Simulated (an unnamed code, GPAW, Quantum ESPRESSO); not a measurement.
# Bands by layer and vacuum level of bilayer T-SnBr2, part 4 of 7

Aim: the bands that angle-resolved photoemission would see on bilayer T-SnBr2, and the vacuum level. Spin–orbit coupling is left out of the bands unless a step names it.

unnamed code, Quantum ESPRESSO 7.5 and GPAW 26.7.0; DFT, LDA, plane-wave PAW, default files, scalar-relativistic (the session's first sound run).

So far. Step 3 (Relaxing the atoms): Moves this large partly reflect the lattice, which isn't this functional's own: the parent crystal stands at -2.1 GPa. Step 4 (Layer-resolved bands, DOS and potential): The largest force component on a free atom is 0.070 eV/Å. The relaxation held a dispersion term that this run leaves out, so the two needn't agree; the term doesn't enter the levels.

**7. Projected DOS and spectra**

Level of this step: DFT, LDA, plane waves, ultrasoft GBRV pseudopotentials, scalar-relativistic (Quantum ESPRESSO).

projwfc.x splits the states by atom and shell, which the spectra need, since each shell has its own cross section.

The input, projwfc.in:

```
&projwfc
  prefix = 'pes'
  outdir = './tmp'
  filpdos = 'pes'
  ngauss = 0
  degauss = 0.00882
  DeltaE = 0.05
  Emin = -30.25
  Emax = 11.75
/
```

On the command line:

```bash
OMP_NUM_THREADS=1 mpirun -n 4 projwfc.x -in projwfc.in > projwfc.out
```

What it wrote:

```text
[banner, memory and clock lines left out]
Program PROJWFC v.7.5 starts

          URL

     ./tmp/pes.save/

     IMPORTANT: XC functional enforced from input :
     Exchange-correlation= PZ
                           (   1   1   0   0   0   0   0)
     Any further DFT definition will be discarded
     Please, verify this is what you really want

     negative rho (up, down):  7.060E-05 0.000E+00

     Gaussian broadening (read from input): ngauss,degauss=   0    0.008820

     Calling projwave ....
     one sub-group per band group will be used

     linear algebra parallelized on   4 procs

  Problem Sizes
  natomwfc =           34
  nx       =           17
  nbnd     =           40
  nkstot   =            7
  npwx     =         2924
  nkb      =          108

     Atomic states used for projection
     (read from pseudopotential files):

     state #   1: atom   1 (Br ), wfc  1 (l=0 m= 1)
     state #   2: atom   1 (Br ), wfc  2 (l=1 m= 1)
     state #   3: atom   1 (Br ), wfc  2 (l=1 m= 2)
     state #   4: atom   1 (Br ), wfc  2 (l=1 m= 3)
     state #   5: atom   2 (Sn ), wfc  1 (l=2 m= 1)
     state #   6: atom   2 (Sn ), wfc  1 (l=2 m= 2)
     state #   7: atom   2 (Sn ), wfc  1 (l=2 m= 3)
     state #   8: atom   2 (Sn ), wfc  1 (l=2 m= 4)
     state #   9: atom   2 (Sn ), wfc  1 (l=2 m= 5)
     state #  10: atom   2 (Sn ), wfc  2 (l=0 m= 1)
     state #  11: atom   2 (Sn ), wfc  3 (l=1 m= 1)
     state #  12: atom   2 (Sn ), wfc  3 (l=1 m= 2)
     state #  13: atom   2 (Sn ), wfc  3 (l=1 m= 3)
     state #  14: atom   3 (Br ), wfc  1 (l=0 m= 1)
     state #  15: atom   3 (Br ), wfc  2 (l=1 m= 1)
     state #  16: atom   3 (Br ), wfc  2 (l=1 m= 2)
     state #  17: atom   3 (Br ), wfc  2 (l=1 m= 3)
     state #  18: atom   4 (Br ), wfc  1 (l=0 m= 1)
     state #  19: atom   4 (Br ), wfc  2 (l=1 m= 1)
     state #  20: atom   4 (Br ), wfc  2 (l=1 m= 2)
     state #  21: atom   4 (Br ), wfc  2 (l=1 m= 3)
     state #  22: atom   5 (Sn ), wfc  1 (l=2 m= 1)
     state #  23: atom   5 (Sn ), wfc  1 (l=2 m= 2)
     state #  24: atom   5 (Sn ), wfc  1 (l=2 m= 3)
     state #  25: atom   5 (Sn ), wfc  1 (l=2 m= 4)
     state #  26: atom   5 (Sn ), wfc  1 (l=2 m= 5)
     state #  27: atom   5 (Sn ), wfc  2 (l=0 m= 1)
     state #  28: atom   5 (Sn ), wfc  3 (l=1 m= 1)
     state #  29: atom   5 (Sn ), wfc  3 (l=1 m= 2)
     state #  30: atom   5 (Sn ), wfc  3 (l=1 m= 3)
     state #  31: atom   6 (Br ), wfc  1 (l=0 m= 1)
     state #  32: atom   6 (Br ), wfc  2 (l=1 m= 1)
     state #  33: atom   6 (Br ), wfc  2 (l=1 m= 2)
     state #  34: atom   6 (Br ), wfc  2 (l=1 m= 3)

 k =   0.0000000000  0.0000000000  0.0000000000
==== e(   1) =   -22.06184 eV ====
     psi = 0.178*[#   6]+0.178*[#   7]+0.178*[#  23]+0.178*[#  24]+0.072*[#   8]
          +0.072*[#   9]+0.072*[#  25]+0.072*[#  26]
    |psi|^2 = 1.000
==== e(   2) =   -22.06184 eV ====
     psi = 0.178*[#   6]+0.178*[#   7]+0.178*[#  23]+0.178*[#  24]+0.072*[#   8]
          +0.072*[#   9]+0.072*[#  25]+0.072*[#  26]
    |psi|^2 = 1.000
==== e(   3) =   -22.06181 eV ====
     psi = 0.177*[#   6]+0.177*[#   7]+0.177*[#  23]+0.177*[#  24]+0.072*[#   8]
          +0.072*[#   9]+0.072*[#  25]+0.072*[#  26]
    |psi|^2 = 1.000
==== e(   4) =   -22.06181 eV ====
     psi = 0.177*[#   6]+0.177*[#   7]+0.177*[#  23]+0.177*[#  24]+0.072*[#   8]
          +0.072*[#   9]+0.072*[#  25]+0.072*[#  26]
    |psi|^2 = 1.000
==== e(   5) =   -22.06180 eV ====
     psi = 0.500*[#   5]+0.500*[#  22]
    |psi|^2 = 1.000
==== e(   6) =   -22.06167 eV ====
     psi = 0.500*[#   5]+0.500*[#  22]
    |psi|^2 = 1.000
==== e(   7) =   -22.04615 eV ====
     psi = 0.178*[#   8]+0.178*[#   9]+0.178*[#  25]+0.178*[#  26]+0.072*[#   6]
          +0.072*[#   7]+0.072*[#  23]+0.072*[#  24]
    |psi|^2 = 1.000
==== e(   8) =   -22.04615 eV ====
     psi = 0.178*[#   8]+0.178*[#   9]+0.178*[#  25]+0.178*[#  26]+0.072*[#   6]
          +0.072*[#   7]+0.072*[#  23]+0.072*[#  24]
    |psi|^2 = 1.000
==== e(   9) =   -22.04615 eV ====
     psi = 0.178*[#   8]+0.178*[#   9]+0.178*[#  25]+0.178*[#  26]+0.072*[#   6]
          +0.072*[#   7]+0.072*[#  23]+0.072*[#  24]
    |psi|^2 = 1.000
==== e(  10) =   -22.04615 eV ====
     psi = 0.178*[#   8]+0.178*[#   9]+0.178*[#  25]+0.178*[#  26]+0.072*[#   6]
          +0.072*[#   7]+0.072*[#  23]+0.072*[#  24]
    |psi|^2 = 1.000
==== e(  11) =   -16.20561 eV ====
     psi = 0.361*[#  14]+0.361*[#  18]+0.090*[#   1]+0.090*[#  31]+0.042*[#  10]
          +0.042*[#  27]+0.005*[#  11]+0.005*[#  28]+0.002*[#   2]+0.002*[#  32]

    |psi|^2 = 0.999
==== e(  12) =   -15.95798 eV ====
     psi = 0.289*[#   1]+0.289*[#  31]+0.157*[#  14]+0.157*[#  18]+0.046*[#  10]
          +0.046*[#  27]+0.005*[#  15]+0.005*[#  19]+0.002*[#   2]+0.002*[#  32]
          +0.001*[#  11]+0.001*[#  28]
    |psi|^2 = 1.000
==== e(  13) =   -15.69121 eV ====
     psi = 0.366*[#   1]+0.366*[#  31]+0.092*[#  14]+0.092*[#  18]+0.035*[#  11]
          +0.035*[#  28]+0.005*[#  10]+0.005*[#  27]+0.001*[#  15]+0.001*[#  19]

    |psi|^2 = 1.000
==== e(  14) =   -15.49440 eV ====
     psi = 0.297*[#  14]+0.297*[#  18]+0.167*[#   1]+0.167*[#  31]+0.034*[#  11]
          +0.034*[#  28]+0.002*[#  15]+0.002*[#  19]+0.001*[#  10]+0.001*[#  27]

    |psi|^2 = 1.000
==== e(  15) =    -7.58736 eV ====
     psi = 0.300*[#  10]+0.300*[#  27]+0.093*[#  15]+0.093*[#  19]+0.067*[#   2]
          +0.067*[#  32]+0.023*[#   1]+0.023*[#  31]+0.016*[#  14]+0.016*[#  18]

    |psi|^2 = 0.999
==== e(  16) =    -7.43775 eV ====
     psi = 0.314*[#  10]+0.314*[#  27]+0.074*[#   2]+0.074*[#  32]+0.060*[#  15]
          +0.060*[#  19]+0.029*[#  14]+0.029*[#  18]+0.023*[#   1]+0.023*[#  31]

    |psi|^2 = 0.999
[...]
psi = 0.355*[#  15]+0.355*[#  19]+0.114*[#   2]+0.114*[#  32]+0.023*[#  10]
          +0.023*[#  27]+0.003*[#  14]+0.003*[#  18]+0.001*[#  11]+0.001*[#  28]
          +0.001*[#   1]+0.001*[#  31]
[...]
psi = 0.225*[#  16]+0.225*[#  17]+0.225*[#  20]+0.225*[#  21]+0.018*[#  12]
          +0.018*[#  13]+0.018*[#  29]+0.018*[#  30]+0.007*[#   3]+0.007*[#   4]
          +0.007*[#  33]+0.007*[#  34]
[...]
+0.018*[#  13]+0.018*[#  29]+0.018*[#  30]+0.007*[#   3]+0.007*[#   4]
          +0.007*[#  33]+0.007*[#  34]
[...]
+0.059*[#  17]+0.059*[#  20]+0.059*[#  21]+0.032*[#  12]+0.032*[#  13]
          +0.032*[#  29]+0.032*[#  30]
[...]
+0.059*[#  17]+0.059*[#  20]+0.059*[#  21]+0.032*[#  12]+0.032*[#  13]
          +0.032*[#  29]+0.032*[#  30]
[...]
+0.012*[#  17]+0.012*[#  20]+0.012*[#  21]+0.011*[#  12]+0.011*[#  13]
[...]
psi = 0.002*[#  12]+0.002*[#  13]+0.002*[#  29]+0.002*[#  30]
[...]
psi = 0.002*[#  12]+0.002*[#  13]+0.002*[#  29]+0.002*[#  30]
[...]
k =   0.0000000000 -0.5773502692  0.0000000000
[...]
+0.001*[#   1]+0.001*[#  14]+0.001*[#  18]+0.001*[#  31]
[...]
+0.001*[#   1]+0.001*[#  14]+0.001*[#  18]+0.001*[#  31]
[...]
+0.006*[#  27]
[...]
+0.002*[#  10]+0.002*[#  27]+0.002*[#  14]+0.002*[#  18]
[...]
+0.004*[#   1]+0.004*[#  31]+0.001*[#  10]+0.001*[#  27]
[...]
+0.008*[#  21]
[...]
+0.002*[#  34]
[...]
psi = 0.003*[#   2]+0.003*[#  32]+0.001*[#  10]+0.001*[#  27]
[...]
psi = 0.002*[#  11]+0.002*[#  28]
[...]
psi = 0.001*[#  12]+0.001*[#  13]+0.001*[#  29]+0.001*[#  30]
[...]
k =   0.1666666667  0.2886751346  0.0000000000
[...]
+0.025*[#  24]
[...]
+0.024*[#  24]
[...]
+0.001*[#  21]
[...]
+0.004*[#  14]+0.004*[#  18]+0.003*[#   1]+0.003*[#  31]
[...]
+0.001*[#  30]
[...]
+0.060*[#  33]+0.060*[#  34]+0.033*[#  15]+0.033*[#  19]
[...]
+0.027*[#   3]+0.027*[#   4]+0.027*[#  33]+0.027*[#  34]
[...]
psi = 0.002*[#  15]+0.002*[#  19]+0.002*[#  11]+0.002*[#  28]
[...]
psi = 0.001*[#   2]+0.001*[#  32]
[...]
psi = 0.003*[#  12]+0.003*[#  13]+0.003*[#  29]+0.003*[#  30]
[...]
psi = 0.002*[#  12]+0.002*[#  13]+0.002*[#  29]+0.002*[#  30]
[...]
k =   0.1666666667  0.4811252244  0.0000000000
[...]
+0.001*[#   1]+0.001*[#  14]+0.001*[#  18]+0.001*[#  31]
[...]
+0.001*[#   1]+0.001*[#  14]+0.001*[#  18]+0.001*[#  31]
[...]
+0.001*[#  14]+0.001*[#  18]+0.001*[#  10]+0.001*[#  27]
[...]
+0.003*[#  11]+0.003*[#  28]+0.003*[#   1]+0.003*[#  31]
[...]
+0.002*[#  30]
[...]
+0.002*[#  14]+0.002*[#  18]
[...]
+0.002*[#   1]+0.002*[#  31]
[...]
+0.006*[#  32]
[...]
+0.001*[#  14]+0.001*[#  18]
[...]
+0.001*[#  29]+0.001*[#  30]
[...]
psi = 0.001*[#   2]+0.001*[#  32]
[...]
psi = 0.001*[#  10]+0.001*[#  27]
[...]
+0.002*[#  28]
[...]
+0.001*[#  28]
[...]
+0.001*[#  30]
[...]
k =   0.3333333333  0.5773502692  0.0000000000
[...]
psi = 0.500*[#   5]+0.500*[#  22]
[...]
psi = 0.500*[#   5]+0.500*[#  22]
[...]
+0.043*[#   7]+0.043*[#  23]+0.043*[#  24]
[...]
+0.043*[#   7]+0.043*[#  23]+0.043*[#  24]
[...]
+0.042*[#   7]+0.042*[#  23]+0.042*[#  24]
[...]
+0.042*[#   7]+0.042*[#  23]+0.042*[#  24]
[...]
+0.012*[#  30]
[...]
+0.012*[#  30]
[...]
+0.012*[#  30]
[...]
+0.012*[#  30]
[...]
+0.003*[#  10]+0.003*[#  27]
[...]
+0.001*[#  10]+0.001*[#  27]
[...]
+0.006*[#  30]+0.001*[#   1]+0.001*[#  31]
[...]
+0.006*[#  30]+0.001*[#   1]+0.001*[#  31]
[...]
+0.003*[#  30]+0.001*[#  14]+0.001*[#  18]
[...]
+0.003*[#  30]+0.001*[#  14]+0.001*[#  18]
[...]
psi = 0.152*[#  10]+0.152*[#  27]+0.098*[#   3]+0.098*[#   4]+0.098*[#  33]
[...]
+0.002*[#  11]+0.002*[#  28]
[...]
psi = 0.141*[#  10]+0.141*[#  27]+0.097*[#  16]+0.097*[#  17]+0.097*[#  20]
[...]
+0.001*[#  11]+0.001*[#  28]
[...]
psi = 0.168*[#  12]+0.168*[#  13]+0.168*[#  29]+0.168*[#  30]+0.029*[#   2]
[...]
psi = 0.168*[#  12]+0.168*[#  13]+0.168*[#  29]+0.168*[#  30]+0.029*[#   2]
[...]
psi = 0.358*[#  11]+0.358*[#  28]+0.034*[#   3]+0.034*[#   4]+0.034*[#  33]
          +0.034*[#  34]+0.029*[#  16]+0.029*[#  17]+0.029*[#  20]+0.029*[#  21]

[...]
psi = 0.161*[#  12]+0.161*[#  13]+0.161*[#  29]+0.161*[#  30]+0.034*[#  15]
          +0.034*[#  19]+0.032*[#   2]+0.032*[#  32]+0.026*[#  16]+0.026*[#  17]
          +0.026*[#  20]+0.026*[#  21]+0.014*[#   3]+0.014*[#   4]+0.014*[#  33]
          +0.014*[#  34]+0.008*[#   1]+0.008*[#  31]+0.005*[#  14]+0.005*[#  18]

[...]
==== e(  33) =     2.87056 eV ====
     psi = 0.161*[#  12]+0.161*[#  13]+0.161*[#  29]+0.161*[#  30]+0.034*[#  15]
          +0.034*[#  19]+0.032*[#   2]+0.032*[#  32]+0.026*[#  16]+0.026*[#  17]
          +0.026*[#  20]+0.026*[#  21]+0.014*[#   3]+0.014*[#   4]+0.014*[#  33]
          +0.014*[#  34]+0.008*[#   1]+0.008*[#  31]+0.005*[#  14]+0.005*[#  18]

    |psi|^2 = 0.958
==== e(  34) =     3.04046 eV ====
     psi = 0.355*[#  11]+0.355*[#  28]+0.036*[#  16]+0.036*[#  17]+0.036*[#  20]
          +0.036*[#  21]+0.032*[#   3]+0.032*[#   4]+0.032*[#  33]+0.032*[#  34]

    |psi|^2 = 0.980
==== e(  35) =     5.19892 eV ====
     psi = 0.001*[#  10]+0.001*[#  27]
    |psi|^2 = 0.006
==== e(  36) =     5.90058 eV ====

    |psi|^2 = 0.001
==== e(  37) =     5.90058 eV ====

    |psi|^2 = 0.001
==== e(  38) =     6.11291 eV ====

    |psi|^2 = 0.001
==== e(  39) =     6.37144 eV ====
     psi = 0.003*[#  12]+0.003*[#  13]+0.003*[#  29]+0.003*[#  30]
    |psi|^2 = 0.015
==== e(  40) =     6.37146 eV ====
     psi = 0.003*[#  12]+0.003*[#  13]+0.003*[#  29]+0.003*[#  30]
    |psi|^2 = 0.015

Lowdin Charges:

     Atom #   1: total charge =   7.2455, s =  1.9345,
     Atom #   1: total charge =   7.2455, p =  5.3110, pz=  1.8056, px=  1.7527, py=  1.7527,
     Atom #   1: total charge =   7.2455, d =  0.0000, dz2=  0.0000, dxz=  0.0000, dyz=  0.0000, dx2-y2=  0.0000, dxy=  0.0000,
     Atom #   2: total charge =  13.4374, s =  1.9841,
     Atom #   2: total charge =  13.4374, p =  1.4542, pz=  0.4531, px=  0.5005, py=  0.5005,
     Atom #   2: total charge =  13.4374, d =  9.9991, dz2=  1.9999, dxz=  1.9998, dyz=  1.9998, dx2-y2=  1.9998, dxy=  1.9998,
     Atom #   3: total charge =   7.2340, s =  1.9363,
     Atom #   3: total charge =   7.2340, p =  5.2977, pz=  1.7939, px=  1.7519, py=  1.7519,
     Atom #   3: total charge =   7.2340, d =  0.0000, dz2=  0.0000, dxz=  0.0000, dyz=  0.0000, dx2-y2=  0.0000, dxy=  0.0000,
     Atom #   4: total charge =   7.2340, s =  1.9363,
     Atom #   4: total charge =   7.2340, p =  5.2977, pz=  1.7939, px=  1.7519, py=  1.7519,
     Atom #   4: total charge =   7.2340, d =  0.0000, dz2=  0.0000, dxz=  0.0000, dyz=  0.0000, dx2-y2=  0.0000, dxy=  0.0000,
     Atom #   5: total charge =  13.4374, s =  1.9841,
     Atom #   5: total charge =  13.4374, p =  1.4542, pz=  0.4531, px=  0.5005, py=  0.5005,
     Atom #   5: total charge =  13.4374, d =  9.9991, dz2=  1.9999, dxz=  1.9998, dyz=  1.9998, dx2-y2=  1.9998, dxy=  1.9998,
     Atom #   6: total charge =   7.2455, s =  1.9345,
     Atom #   6: total charge =   7.2455, p =  5.3110, pz=  1.8056, px=  1.7527, py=  1.7527,
     Atom #   6: total charge =   7.2455, d =  0.0000, dz2=  0.0000, dxz=  0.0000, dyz=  0.0000, dx2-y2=  0.0000, dxy=  0.0000,
     Spilling Parameter:   0.0030
```

Numbers from this step:

```
gap from the DOS mesh                          : 1.448 eV
share of occupied states in no projected shell : 0.0029 of the occupied states in the window
```

(Continued in part 5 of 7.)

[Logs are printed without paths, hosts, clocks, repeated set-up lines and the standing remarks that a program may print on its own settings, such as how far it seeks lower states.]

[Hosts, paths, dates, database ids (printed as entryN), source tags and the programs' standing remarks are cut or masked in the printed files.]

[Maps of the electrostatic potential energy from the unnamed code leave out the sawtooth potential of an applied field or a dipole correction, so their vacuum need not be flat; work functions include it.]
